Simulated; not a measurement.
# WSeS (model structure): what the settings do to the optical spectrum

Settings are changed, step by step, from a base run on WSeS (model structure). The cell was made here by substitution or stacking, whether or not such a phase is known.

Main program and level: unnamed code; DFT, PBE, plane-wave PAW, default files, scalar-relativistic, independent-particle optical response without local fields.

## 1. The structure

The cell holds 3 atoms: 1 W, 1 Se and 1 S. Its edges and angles: a = 3.295 Å, b = 3.295 Å, c = 30.277 Å, α = 90.0°, β = 90.0°, γ = 120.0°. The S of the upper face replaced by Se in a single layer of WS2. Vacuum lies along c. The height across the vacuum is the one that the program set for its solve, not the one typed.

## 2. Relaxation

The structure was built or cut out here, so it is relaxed before any spectrum is computed.

This step: DFT, PBE, plane-wave PAW, default files, scalar-relativistic, relaxation.

Contents of input.yaml:

```yaml
crystal:
  lattice:
    - [3.29540323, 0.0, 0.0]
    - [-1.64770161, 2.85390291, 0.0]
    - [0.0, 0.0, 19.125]
  atoms:
    - { symbol: W, position: [0.0, 0.0, 0.5] }
    - { symbol: Se, position: [0.33333333, 0.66666667, 0.58466425] }
    - { symbol: S, position: [0.33333333, 0.66666667, 0.41533575] }
  periodic: [true, true, false]
kpoints:
  mp_grid: { grid: [8, 8, 1] }
scf:
  occupations: { method: fermi_dirac, width: 0.05 }
hamiltonian:
  xc: pbe
  pseudopotentials: { kind: paw }
output:
  forces: true
  stress: true
relax:
  f_tol: 0.02
  max_steps: 50
  cell: {}
```

Launch:

```
dft run input.yaml --threads 4 --pin off --max-ram 8192MiB --backend cpu --events-out ev --progress --plain --runs-dir out
```

Numbers of over 12 decimals in the logs are rounded to 6 here.

The log of the run:

```text
[...]
F+E_penalty+E_count = -16758.01814405 eV   max|allowed force component| = 4.629e-3 eV/Å   (the final SCF, on the basis selected at the relaxed cell)
  cell:  # Å, volume = 277.2804 Å³
    - [3.251915, -2.848655706731938e-9, 0]
    - [-1.625957, 2.816241, 0]
    - [0, 0, 30.276815125]
  atoms:
    - { symbol: W, position: [-7.553371958908031e-17, -2.5431048731497536e-17, 0.313901] }
    - { symbol: Se, position: [0.333333, 0.666667, 0.370481] }
    - { symbol: S, position: [0.333333, 0.666667, 0.263124] }
[key lines of the parts left out:]
SCF converged after 7 iterations
Free energy (F): -16758.018144 eV
Fermi energy:    -4.541008 eV
P = ½ c Tr σ = 0.0284 N/m
```

Wall time 9.1 s (4 threads of Arm Neoverse V2, shared host); peak memory 0.55 GiB; 30 s of CPU time.

With the open boundary the program solves in a cell lengthened to 30.3 Å along the normal; volumes below are of that cell.

The steps of the relaxation:

| step | energy less that of the first step (eV) | largest force component (eV/Å) | volume (Å³) |
| --- | --- | --- | --- |
| 1 | 0.0000 | 2.4901 | 284.75 |
| 2 | -0.0757 | 1.6489 | 275.51 |
| 3 | -0.1256 | 0.0880 | 278.00 |
| 4 | -0.1261 | 0.0452 | 277.47 |
| 5 | -0.1262 | 0.0047 | 277.28 |
| 6* | -0.1259 | 0.0046 | 277.28 |

Relaxation steps marked * repeat the geometry before them on a plane-wave basis chosen anew for their cell, so energy and pressure can jump there.

The run keeps the 6 symmetry operations that it works with, so distortions that break them were not tested.

| cell as run | before | after | change |
| --- | --- | --- | --- |
| a (Å) | 3.295 | 3.252 | -1.3 % |
| b (Å) | 3.295 | 3.252 | -1.3 % |

The atoms that moved most (Å, along periodic axes as changes of fractional coordinates times the final cell, across vacuum about the mean position):

| atom | dx | dy | dz | length |
| --- | --- | --- | --- | --- |
| W1 | 0.000 | 0.000 | -0.059 | 0.059 |
| Se2 | 0.000 | 0.000 | 0.035 | 0.035 |
| S3 | 0.000 | 0.000 | 0.023 | 0.023 |

Final coordinates:

```
W Se S
1.0
     3.25191    0.00000    0.00000
    -1.62596    2.81624    0.00000
     0.00000    0.00000   30.27682
W Se S
1 1 1
Cartesian
  0.0000 0.0000 9.5039
  0.0000 1.8775 11.2170
  0.0000 1.8775 7.9666
```

The relaxation ends with a largest force component of 0.0046 eV/Å.

## 3. Spectrum

The spectrum is a sum over vertical transitions between filled and empty bands at the fixed density, so many empty bands are needed.

This step: DFT, PBE, plane-wave PAW, default files, scalar-relativistic, independent-particle optical response without local fields.

Contents of input.yaml:

```yaml
crystal:
  lattice:
    - [3.2519147104, -2.8e-09, 0.0]
    - [-1.6259573527, 2.8162407515, 0.0]
    - [0.0, 0.0, 30.276815125]
  atoms:
    - { symbol: W, position: [0.0, 0.0, 0.3139014229] }
    - { symbol: Se, position: [0.3333333333, 0.6666666667, 0.3704813718] }
    - { symbol: S, position: [0.3333333333, 0.6666666667, 0.2631243946] }
  periodic: [true, true, false]
kpoints:
  mp_grid: { grid: [8, 8, 1] }
scf:
  occupations: { method: fixed }
hamiltonian:
  xc: pbe
  pseudopotentials: { kind: paw }
output:
  optics:
    e_range: [0, 15]
    de: 0.05
    sigma: 0.1
    nscf_kmesh: { grid: [21, 21, 1] }
    bands: { spectra_wanted_up_to: 15 }
```

The log of the run:

```text
[...]
Crystal: 3 atoms, lattice volume = 277.280 Å³
Basis set: ecut = 420 eV, 5525 PW (Γ)
Bands: 22, of which v1, the nominal top of the filled ones, is band 18 counted from 1 (17 counted from 0)
[...]
k-points: 10 of 64 (time reversal used)
[...]
SCF 1 converged in 13 iterations: F = -16758.018134 eV  dr2 = 2.09e-12
[...]
SCF converged after 13 iterations
Free energy (F): -16758.018134 eV
[...]
Fermi energy:    -5.484739 eV
[...]
(head of the table of spectra)
# eps_inf(xx yy zz) = 3.965945 3.965945 2.565360
# eps_inf_bands = all
# eps_inf_summed_bands(xx yy zz) = 3.953430 3.953430 2.553860
# eps_inf_completed(xx yy zz) = 3.965945 3.965945 2.565360
# k_sum = mesh_cells
# eps2_relative_error = 0.0007
# eps_inf_relative_error = 0.0038
# f_sum_n_eff(xx yy zz) = 22.383937 22.383937 22.592772 of n_electrons = 36.000000
# f_sum_n_eff_momentum_only(xx yy zz) = 21.438702 21.438702 21.611020
# n_bands = 69
# n_bands_set_by = photon_energy
# valid_up_to_ev = 21.875826
# evaluated_top_ev = 99.350000
# all_electron_strengths = true
# band_completion = completed
# lanczos_steps = 7
# wanted_up_to_ev = 15.000000
# change_inside_cells = 0.0002 (estimated)
```

Run time: 64 s. Hardware: 4 threads; peak memory 1.4 GiB.

Read-outs, printed or worked out from the files:

```
static polarisability along x                         : 7.146 Å
onset (0.5 % absorbance, or the direct gap if higher) : 1.699 eV
strongest absorbance peak                             : 4.020 eV
peak absorbance                                       : 20.63 %
least direct gap on the mesh                          : 1.699 eV
bands summed                                          : 69
spectra valid up to                                   : 21.88 eV
program's estimate of the k-sum error in Im epsilon   : 0.07 %
electrons in the f-sum                                : 22.38
```

The absorbance of the free sheet, E ∥ x or y has structure finer than the step of the table below, so its rows give means over 0.5 eV, whole bins alone (the curve runs from 0 to 15 eV). Peaks (eV: height): 3.05: 20.3, 4.00: 20.6, 5.35: 17.9, 6.40: 18.9, 7.05: 18.1, 8.20: 11.2, 10.90: 14.9.

Absorbance of the free sheet, E ∥ x or y against photon energy; means over each step:

photon energy (eV), absorbance of the free sheet, E ∥ x or y (%) and a bar:
```
      1.0        0.0 
      1.5        0.5 #
      2.0        4.2 #######
      2.5       11.8 ###################
      3.0       17.2 ############################
      3.5       14.8 ########################
      4.0       18.5 ##############################
      4.5       16.5 ###########################
      5.0       13.8 ######################
      5.5       16.6 ###########################
      6.0       15.0 ########################
      6.5       16.3 ###########################
      7.0       14.9 ########################
      7.5        8.6 ##############
      8.0       10.5 #################
      8.5        9.1 ###############
      9.0       10.0 ################
      9.5       11.5 ###################
     10.0       12.2 ####################
     10.5       13.2 #####################
     11.0       13.8 ######################
     11.5       11.7 ###################
     12.0       10.5 #################
     12.5       10.8 ##################
     13.0        9.4 ###############
     13.5        7.8 #############
     14.0        7.9 #############
     14.5        7.3 ############
```

## 4. Sum at the mesh points, 20×20×1

How good is the plain sum over mesh points?

input.yaml, as its differences from that of step 3:

```diff
@@ -22,3 +22,4 @@
     sigma: 0.1
-    nscf_kmesh: { grid: [21, 21, 1] }
+    nscf_kmesh: { grid: [20, 20, 1] }
+    kdotp_interpolation: "off"
     bands: { spectra_wanted_up_to: 15 }
```

The log of the run:

```text
[...]
Crystal: 3 atoms, lattice volume = 277.280 Å³
Basis set: ecut = 420 eV, 5525 PW (Γ)
Bands: 22, of which v1, the nominal top of the filled ones, is band 18 counted from 1 (17 counted from 0)
[...]
k-points: 10 of 64 (time reversal used)
[...]
SCF 1 converged in 13 iterations: F = -16758.018134 eV  dr2 = 2.09e-12
[...]
SCF converged after 13 iterations
Free energy (F): -16758.018134 eV
[...]
Fermi energy:    -5.484739 eV
[...]
(head of the table of spectra)
# eps_inf(xx yy zz) = 3.966065 3.966065 2.565372
# eps_inf_bands = all
# eps_inf_summed_bands(xx yy zz) = 3.953549 3.953549 2.553877
# eps_inf_completed(xx yy zz) = 3.966065 3.966065 2.565372
# k_sum = mesh_points (output.optics.kdotp_interpolation: off)
# eps_inf_relative_error = 0.0017
# f_sum_n_eff(xx yy zz) = 22.381324 22.381324 22.590677 of n_electrons = 36.000000
# f_sum_n_eff_momentum_only(xx yy zz) = 21.440452 21.440452 21.611344
# n_bands = 69
# n_bands_set_by = photon_energy
# valid_up_to_ev = 21.903734
# evaluated_top_ev = 99.000000
# all_electron_strengths = true
# band_completion = completed
# lanczos_steps = 7
# wanted_up_to_ev = 15.000000
```

Elapsed: 36 s, on 4 threads; peak memory 1.1 GiB.

Numbers from this step:

```
least direct gap on the mesh : 1.775 eV
spectra valid up to          : 21.90 eV
```

The sum runs over mesh points 0.11 Å⁻¹ apart with no interpolation, so peaks are partly noise of the mesh and static values carry its error.

The absorbance of the free sheet has structure finer than the step of the table below, so its rows give means over 0.5 eV, whole bins alone (the curve runs from 0 to 15 eV). Peaks (eV: height): base run 3.05: 20.3, 4.00: 20.6, 5.35: 17.9, 6.40: 18.9, 7.05: 18.1, 8.20: 11.2, 10.90: 14.9; sum at the mesh points, 20×20×1 3.05: 20.9, 4.05: 21.7, 4.35: 19.6, 5.25: 20.6, 5.60: 19.1, 6.35: 18.2, 7.00: 17.7.

The runs together. Table of absorbance of the free sheet by photon energy; means over each step:

| photon energy (eV) | base run (%) | sum at the mesh points, 20×20×1 (%) |
| --- | --- | --- |
| 1.0 | 0 | 0 |
| 1.5 | 0.545 | 0.604 |
| 2.0 | 4.24 | 4.41 |
| 2.5 | 11.8 | 11.4 |
| 3.0 | 17.2 | 17.4 |
| 3.5 | 14.8 | 15.0 |
| 4.0 | 18.5 | 18.0 |
| 4.5 | 16.5 | 16.4 |
| 5.0 | 13.8 | 14.1 |
| 5.5 | 16.6 | 16.7 |
| 6.0 | 15.0 | 14.8 |
| 6.5 | 16.3 | 16.2 |
| 7.0 | 14.9 | 14.8 |
| 7.5 | 8.63 | 8.76 |
| 8.0 | 10.5 | 10.5 |
| 8.5 | 9.13 | 9.02 |
| 9.0 | 9.96 | 10.1 |
| 9.5 | 11.5 | 11.5 |
| 10.0 | 12.2 | 12.3 |
| 10.5 | 13.2 | 13.2 |
| 11.0 | 13.8 | 13.8 |
| 11.5 | 11.7 | 11.6 |
| 12.0 | 10.5 | 10.4 |
| 12.5 | 10.8 | 10.9 |
| 13.0 | 9.42 | 9.53 |
| 13.5 | 7.84 | 7.71 |
| 14.0 | 7.85 | 7.93 |
| 14.5 | 7.33 | 7.29 |

The static polarisability stays at 7.15 Å and the least direct gap goes from 1.70 to 1.78 eV, in 56 % of the base run's time.

## 5. Norm-conserving files

Norm-conserving potentials need a higher cutoff and treat the core region otherwise than PAW, so they check the potentials.

This step: DFT, PBE, plane waves, norm-conserving files, scalar-relativistic, independent-particle optical response without local fields.

input.yaml, as its differences from that of step 4:

```diff
@@ -16,3 +16,3 @@
   xc: pbe
-  pseudopotentials: { kind: paw }
+  pseudopotentials: { kind: nc }
 output:
@@ -22,4 +22,3 @@
     sigma: 0.1
-    nscf_kmesh: { grid: [20, 20, 1] }
-    kdotp_interpolation: "off"
+    nscf_kmesh: { grid: [21, 21, 1] }
     bands: { spectra_wanted_up_to: 15 }
```

The log of the run:

```text
[...]
Crystal: 3 atoms, lattice volume = 277.280 Å³
Basis set: ecut = 1170.089609 eV, 25111 PW (Γ)
Bands: 22, of which v1, the nominal top of the filled ones, is band 18 counted from 1 (17 counted from 0)
[...]
k-points: 10 of 64 (time reversal used)
[...]
SCF 1 converged in 10 iterations: F = -5664.528271 eV  dr2 = 1.37e-8
[...]
SCF converged after 10 iterations
Free energy (F): -5664.528271 eV
[...]
Fermi energy:    -5.493149 eV
[...]
(head of the table of spectra)
# eps_inf(xx yy zz) = 3.971852 3.971852 2.569418
# eps_inf_bands = all
# eps_inf_summed_bands(xx yy zz) = 3.956695 3.956695 2.555307
# eps_inf_completed(xx yy zz) = 3.971852 3.971852 2.569418
# k_sum = mesh_cells
# eps2_relative_error = 0.0008
# eps_inf_relative_error = 0.0038
# f_sum_n_eff(xx yy zz) = 23.288569 23.288569 23.480220 of n_electrons = 36.000000
# f_sum_n_eff_momentum_only(xx yy zz) = 22.389488 22.389488 22.571948
# n_bands = 70
# n_bands_set_by = photon_energy
# valid_up_to_ev = 22.150121
# evaluated_top_ev = 99.450000
# band_completion = completed
# lanczos_steps = 12
# wanted_up_to_ev = 15.000000
# change_inside_cells = 0.0002 (estimated)
```

Run time: 4.6 min. Hardware: 4 threads; peak memory 4.1 GiB; 18 min of CPU time.

Read-outs, printed or worked out from the files:

| Quantity | Value |
| --- | --- |
| static polarisability along x | 7.160 Å |
| onset (0.5 % absorbance, or the direct gap if higher) | 1.697 eV |
| strongest absorbance peak | 4.015 eV |
| least direct gap on the mesh | 1.697 eV |
| bands summed | 70 |
| spectra valid up to | 22.15 eV |
| program's estimate of the k-sum error in Im epsilon | 0.08 % |
| electrons in the f-sum | 23.29 |

The absorbance of the free sheet has structure finer than the step of the table below, so its rows give means over 0.5 eV, whole bins alone (the curve runs from 0 to 15 eV). Peaks (eV: height): base run 3.05: 20.3, 4.00: 20.6, 5.35: 17.9, 6.40: 18.9, 7.05: 18.1, 8.20: 11.2, 10.90: 14.9; norm-conserving files 3.05: 20.3, 4.00: 20.6, 5.35: 17.9, 6.40: 18.8, 7.05: 18.1, 8.20: 11.2, 10.90: 14.9.

The runs together. Table of absorbance of the free sheet by photon energy; means over each step:

| photon energy (eV) | base run (%) | norm-conserving files (%) |
| --- | --- | --- |
| 1.0 | 0 | 0 |
| 1.5 | 0.545 | 0.555 |
| 2.0 | 4.24 | 4.24 |
| 2.5 | 11.8 | 11.9 |
| 3.0 | 17.2 | 17.2 |
| 3.5 | 14.8 | 14.8 |
| 4.0 | 18.5 | 18.5 |
| 4.5 | 16.5 | 16.4 |
| 5.0 | 13.8 | 13.8 |
| 5.5 | 16.6 | 16.6 |
| 6.0 | 15.0 | 15.0 |
| 6.5 | 16.3 | 16.2 |
| 7.0 | 14.9 | 14.9 |
| 7.5 | 8.63 | 8.68 |
| 8.0 | 10.5 | 10.5 |
| 8.5 | 9.13 | 9.10 |
| 9.0 | 9.96 | 9.95 |
| 9.5 | 11.5 | 11.5 |
| 10.0 | 12.2 | 12.1 |
| 10.5 | 13.2 | 13.1 |
| 11.0 | 13.8 | 13.8 |
| 11.5 | 11.7 | 11.7 |
| 12.0 | 10.5 | 10.4 |
| 12.5 | 10.8 | 10.8 |
| 13.0 | 9.42 | 9.43 |
| 13.5 | 7.84 | 7.79 |
| 14.0 | 7.85 | 7.85 |
| 14.5 | 7.33 | 7.31 |

The static polarisability hardly moves (7.146 to 7.160 Å), the least direct gap stays at 1.70 eV, the onset stays at 1.70 eV and the strongest peak hardly moves (4.020 to 4.015 eV), at 4.4 times the base run's time.

## 6. Runs side by side

Times are for 4 threads of Arm Neoverse V2, shared host. The runs compared:

| no. | run | least direct gap on the mesh (eV) | static polarisability along x (Å) | time | memory (GiB) |
| --- | --- | --- | --- | --- | --- |
| 1 | spectrum | 1.699 | 7.146 | 64 s | 1.4 |
| 2 | sum at the mesh points, 20×20×1 (k not converged) | 1.775 | 7.146 | 36 s | 1.1 |
| 3 | norm-conserving files | 1.697 | 7.160 | 4.6 min | 4.1 |

## 7. Results

```yaml
static_polarisability_along_x: 7.15 Å
onset_0p5_absorbance_or_the_direct_gap_if_higher: 1.70 eV
strongest_absorbance_peak: 4.02 eV
peak_absorbance: 20.6 %
```

What this shows: The static polarisability changes by under 1 % in “norm-conserving files” and “sum at the mesh points, 20×20×1”. Lines 0.1 eV wide carry a tail of absorption under the direct gap, past the threshold already at 1.61 eV. Across the runs of step 6 the least direct gap on the mesh runs from 1.70 eV (norm-conserving files) to 1.78 eV (sum at the mesh points, 20×20×1 (k not converged)), while the wall time spans a factor of 7.8. Excitons and phonon-assisted transitions are missing, and so are local fields; PBE gaps are as a rule too small, which pulls the onset down and the polarisability up. In the base run ε includes the program's bounded estimate of what the bands above those summed add. Spin-orbit coupling is left out although heavy atoms are present. In the base run the cell is 30.3 Å high, and the in-plane polarisability is (ε − 1) times that height over 4π; a run in another cell uses its own height.

[Logs are printed without paths, hosts, clocks, repeated set-up lines and the standing remarks that a program may print on its own settings, such as how far it seeks lower states.]

[Hosts, paths, dates, database ids (printed as entryN), source tags and the programs' standing remarks are cut or masked in the printed files.]
